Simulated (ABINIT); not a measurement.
# A GW chain in ABINIT: SnS2 (Berndtite-2T), part 3 of 3

Wanted: ground state, empty states, screening and self-energy for SnS2 (Berndtite-2T).

ABINIT 10.8.3; PBE and many-body steps on it, plane waves. Known limits of the many-body steps: not at the basis limit; no spin-orbit coupling; coarse k mesh.

So far. Step 4 (Empty states on the mesh, 3×3×2 mesh, 819 bands): On this mesh the gap is 1.903 eV. The earlier step found 1.461 eV, so this mesh misses an edge. Step 5 (Screening, 3×3×2 mesh, 811 bands, screening to 375.5 eV): Local fields lower ε∞ by 14 %. On a Γ-centred mesh this coarse the value itself is usually too large, while a short band sum pulls it down.

The database entry behind the starting cell differs from later determinations by our own check (c about 0.5 % short), so it need not match the best structure at ambient conditions.

### Step 6. Self-energy, 3×3×2 mesh, 811 bands, screening to 375.5 eV

The self-energy is evaluated for the states that the input lists, and the levels follow from it, in one-shot runs by the linearised quasiparticle equation.

This step: G0W0 on PBE, plane waves, norm-conserving pseudopotentials.

File run.abi:

```
acell 3*1.0 Angstrom
rprim 
  3.639000000016 -0.000000000004 0.000000000000
  -1.819500000005 3.151466444388 0.000000000000
  0.000000000000 0.000000000000 5.868000000000
ntypat 2
znucl 50 16
natom 3
typat 1 2 2
xred 
  0.000000000000 0.000000000000 0.000000000000
  0.333333333333 0.666666666667 0.250000000000
  0.666666666667 0.333333333333 0.750000000000
pp_dirpath "pseudos"
pseudos "Sn.upf, S.upf"
ecut 38
ngkpt 3 3 2
nshiftk 1
shiftk 0 0 0
kptopt 1
chksymbreak 0
istwfk *1
occopt 1
irdwfk 1
optdriver 4
nband 811
gwcalctyp 0
ecutsigx 38
symsigma 1
nkptgw 3
kptgw 
  0.0000000000 0.0000000000 0.0000000000
  0.3333333333 0.0000000000 0.5000000000
  0.0000000000 0.0000000000 0.5000000000
bdgw 
  15 19
  16 19
  16 19
ecuteps 13.8
irdscr 1
ppmodel 1
indata_prefix "in"
outdata_prefix "out"
tmpdata_prefix "tmp"
```

Started as:

```
$ OMP_NUM_THREADS=1 mpirun -n 8 abinit run.abi > log
```

Numbers of over 12 decimals in the logs are rounded to 6 here.

The log of the run:

```text
.Version 10.8.3 of ABINIT. v10.8.2 released Aug 2026.

 Symmetries : space group P-3 m 1 (#164); Bravais hP (primitive hexag.)
[... echo of the input left out ...]
== DATASET  1 ==================================================================
-   mpi_nproc: 8, omp_nthreads: 1 (-1 if OMP is not activated)

--- !DatasetInfo
iteration_state: {dtset: 1, }
dimensions: {natom: 3, nkpt: 6, mband: 811, nsppol: 1, nspinor: 1, nspden: 1, mpw: 5155, }
cutoff_energies: {ecut:  38.0, pawecutdg:  -1.0, }
electrons: {nelect:   3.40000000E+01, charge:   0.00000000E+00, occopt:   1.00000000E+00, tsmear:   1.00000000E-02, }

 SIGMA: Calculation of the GW corrections

 Based on a program developped by R.W. Godby, V. Olevano, G. Onida, and L. Reining.
 Incorporated in ABINIT by V. Olevano, G.-M. Rignanese, and M. Torrent.
.Using double precision arithmetic ; gwpc =  8

[... cell and pseudopotentials left out ...]
--------------------------------------------------------------------------------

 ==== K-mesh for the wavefunctions ====
 Number of points in the irreducible wedge :     6
[... list of points left out ...]
 Together with 12 symmetry operations and time-reversal symmetry
 yields    18 points in the full Brillouin Zone.

 ==== Q-mesh for screening function ====
 Number of points in the irreducible wedge :     6
[... list of points left out ...]
 Together with 12 symmetry operations and time-reversal symmetry
 yields    18 points in the full Brillouin Zone.

 vcoul_init : cutoff-mode = AUXILIARY_FUNCTION
 q-points for optical limit:   1
     1)      0.000010    0.000020    0.000030
 setmesh: FFT mesh size selected  =    36x   36x   64
          total number of points  =        82944

 Number of electrons calculated from density =   34.0000; Expected =   34.0000
 average of density, n =  0.074868
 r_s =    1.4719
 omega_plasma =   26.3939 [eV]

 === KS Band Gaps ===
  >>>> For spin  1
   Minimum direct gap =   1.9668 [eV], located at k-point      :   0.0000  0.0000  0.0000
   Fundamental gap    =   1.9035 [eV], Top of valence bands at :   0.0000  0.0000  0.0000
                                       Bottom of conduction at :   0.3333  0.0000  0.5000
 SIGMA fundamental parameters:
 PLASMON POLE MODEL  1
 number of plane-waves for SigmaX                 5155
 number of plane-waves for SigmaC and W           1099
 number of plane-waves for wavefunctions          5155
 number of bands                                   811
 number of independent spin polarizations            1
 number of spinorial components                      1
 number of k-points in IBZ                           6
 number of q-points in IBZ                           6
 number of symmetry operations                      12
 number of k-points in BZ                           18
 number of q-points in BZ                           18
 number of frequencies for dSigma/dE                 9
 frequency step for dSigma/dE [eV]                0.25
 number of omega for Sigma on real axis              0
 max omega for Sigma on real axis  [eV]           0.00
 zcut for avoiding poles [eV]                     0.10

 EPSILON^-1 parameters (SCR file):
 dimension of the eps^-1 matrix on file           1099
 dimension of the eps^-1 matrix used              1099
 number of plane-waves for wavefunctions          5155
 number of bands                                   811
 number of q-points in IBZ                           6
 number of frequencies                               2
 number of real frequencies                          1
 number of imag frequencies                          1

 matrix elements of self-energy operator (all in [eV])

 Perturbative Calculation

--- !SelfEnergy_ee
iteration_state: {dtset: 1, }
kpoint     : [   0.000,    0.000,    0.000, ]
spin       : 1
KS_gap     :    1.967
QP_gap     :    2.913
Delta_QP_KS:    0.946
data: !SigmaeeData |
     Band     E0 <VxcDFT>   SigX SigC(E0)      Z dSigC/dE  Sig(E)    E-E0       E
       15   4.476 -13.684 -16.341   1.656   0.769  -0.300 -14.454  -0.770   3.705
       16   4.476 -13.684 -16.341   1.656   0.769  -0.300 -14.454  -0.770   3.705
       17   4.862 -13.523 -16.120   1.536   0.771  -0.297 -14.341  -0.817   4.044
       18   6.828 -13.103  -8.858  -4.084   0.795  -0.257 -12.975   0.129   6.957
       19   8.516 -10.943  -6.247  -4.524   0.807  -0.239 -10.804   0.139   8.655

--- !SelfEnergy_ee
iteration_state: {dtset: 1, }
kpoint     : [   0.333,    0.000,    0.500, ]
spin       : 1
KS_gap     :    2.444
QP_gap     :    3.357
Delta_QP_KS:    0.912
data: !SigmaeeData |
     Band     E0 <VxcDFT>   SigX SigC(E0)      Z dSigC/dE  Sig(E)    E-E0       E
       16   3.792 -12.736 -15.637   1.818   0.772  -0.295 -13.572  -0.836   2.955
       17   4.321 -13.384 -16.086   1.679   0.769  -0.300 -14.171  -0.787   3.534
       18   6.765 -12.867  -8.929  -3.779   0.794  -0.260 -12.741   0.125   6.890
       19   9.841 -11.001  -6.263  -4.612   0.804  -0.244 -10.899   0.102   9.944

--- !SelfEnergy_ee
iteration_state: {dtset: 1, }
kpoint     : [   0.000,    0.000,    0.500, ]
spin       : 1
KS_gap     :    3.371
QP_gap     :    4.336
Delta_QP_KS:    0.965
data: !SigmaeeData |
     Band     E0 <VxcDFT>   SigX SigC(E0)      Z dSigC/dE  Sig(E)    E-E0       E
       16   4.615 -13.802 -16.412   1.613   0.770  -0.299 -14.570  -0.768   3.847
       17   4.615 -13.802 -16.412   1.613   0.770  -0.299 -14.570  -0.768   3.847
       18   7.986 -13.896  -9.397  -4.248   0.787  -0.270 -13.699   0.197   8.183
       19   8.596 -11.147  -6.403  -4.560   0.806  -0.240 -10.999   0.148   8.745

== END DATASET(S) ==============================================================
================================================================================

 -outvars: echo values of variables after computation  --------
           etotal      0.0000000000E+00
            nband         811
             nkpt           6
          spgroup         164
 [... the other variables as echoed above ...]

 Calculation completed.
```

Wall time 7.7 min (8 MPI ranks of Arm Neoverse V2, shared host); peak memory 7.5 GiB.

Numbers from this step:

| Quantity | Value |
| --- | --- |
| G0W0 gap on the points computed | 2.846 eV |
| starting gap on the mesh | 1.903 eV |
| k of the valence top | 0, 0, 0 |
| k of the conduction bottom | 0.3333, 0, 0.5 |
| Z at the valence top | 0.771 |
| Z at the conduction bottom | 0.794 |
| least direct G0W0 gap on the computed points | 2.913 eV |

The gap on the mesh goes from 1.90 eV to 2.85 eV, a correction of +0.94 eV. The start differs from the 1.46 eV found before because the two sample other k points.

Limits: finite bands, cutoff and mesh; no spin-orbit coupling; coarse k mesh. v1 is the top filled band, c1 the lowest empty one. Levels before and after the correction, in eV, zero at the valence-band top of each column:

|  | conduction bottom | valence top |
| --- | --- | --- |
| Kohn-Sham | 1.90 | 0.00 |
| G0W0 | 2.85 | 0.00 |

|  | level | energy (eV) |
| --- | --- | --- |
| Kohn-Sham | Γ v3-v2 | -0.386 |
| Kohn-Sham | Γ v1 | 0.000 |
| Kohn-Sham | Γ c1 | 1.967 |
| Kohn-Sham | Γ c2 | 3.654 |
| Kohn-Sham | (0.333 0 0.5) v2 | -1.070 |
| Kohn-Sham | (0.333 0 0.5) v1 | -0.541 |
| Kohn-Sham | (0.333 0 0.5) c1 | 1.903 |
| Kohn-Sham | (0.333 0 0.5) c2 | 4.980 |
| G0W0 | Γ v3-v2 | -0.339 |
| G0W0 | Γ v1 | 0.000 |
| G0W0 | Γ c1 | 2.913 |
| G0W0 | Γ c2 | 4.611 |
| G0W0 | (0.333 0 0.5) v2 | -1.089 |
| G0W0 | (0.333 0 0.5) v1 | -0.510 |
| G0W0 | (0.333 0 0.5) c1 | 2.846 |
| G0W0 | (0.333 0 0.5) c2 | 5.900 |

### Step 7. Where the time went

Times are wall times on 8 MPI ranks of Arm Neoverse V2, shared host, good to a factor of about two.

| step | time | share | memory (GiB) |
| --- | --- | --- | --- |
| ground state | 13 s | 1 % | 0.66 |
| bands along the symmetry lines | 18 s | 2 % | 0.67 |
| empty states on the mesh | 85 s | 9 % | 11 |
| screening | 5.3 min | 36 % | 4.8 |
| self-energy | 7.7 min | 51 % | 7.5 |

### Step 8. Results

| Quantity | Value |
| --- | --- |
| PBE gap | 1.42 eV, indirect |
| G0W0 gap on the mesh | 2.85 eV |
| G0W0 gap over the zone (rigid shift) | 2.36 eV |
| GW settings | 3×3×2 mesh, 811 bands, screening to 375.5 eV, Godby-Needs plasmon pole |
| known limits | not at the basis limit; no spin-orbit coupling; coarse k mesh |

In words: G0W0 moves the gap on the mesh from 1.90 eV to 2.85 eV (+0.94 eV), with Z of 0.77 and 0.79 at the edges. The mesh misses the band edges by 0.49 eV in all; a rigid shift gives 2.36 eV for the zone. Local fields lower the RPA ε∞ on this mesh from 12.85 to 11.03; a Γ-centred mesh this coarse tends to raise both, most where the direct gap is narrow, while a short band sum lowers them. Only 3 of the mesh's irreducible points were corrected, so a valley elsewhere could overtake. Bands and cutoff are finite, so the gap is not at the basis limit. The miss can reach some tenths of an eV and take either sign; the mesh is an error of its own. In the G0W0 run levels were corrected at 3 k points alone, so a gap called «on the mesh» is the least over those, and an edge elsewhere would be missed. A denser mesh or path gives a starting gap of 1.42 eV: the GW mesh misses a band edge, so its gaps are not the fundamental one. The 3×3×2 mesh is coarse for this cell, which bears on the long-range parts of exchange and screening. The many-body steps are scalar-relativistic: spin-orbit coupling is not in them.

[Paths, hosts, dates, memory and timing lines, banners, echoed tables and standing remarks are left out of the program output.]

[Logs are printed without paths, hosts, clocks, repeated set-up lines and the standing remarks that a program may print on its own settings, such as how far it seeks lower states.]

[Runs of the session that timed out or met a known fault of the program may be left out.]

[Hosts, paths, dates, database ids (printed as entryN), source tags and the programs' standing remarks are cut or masked in the printed files.]

[G0W0 gaps are taken among the corrected bands and points alone; a level outside them can change the order at an edge.]

[Where the unnamed code stands beside ABINIT at settings called matched, ABINIT's density can come from a denser mesh and the files from another edition; pairs whose starting gaps differed by over 0.03 eV were left out, so agreement reads better than it is.]
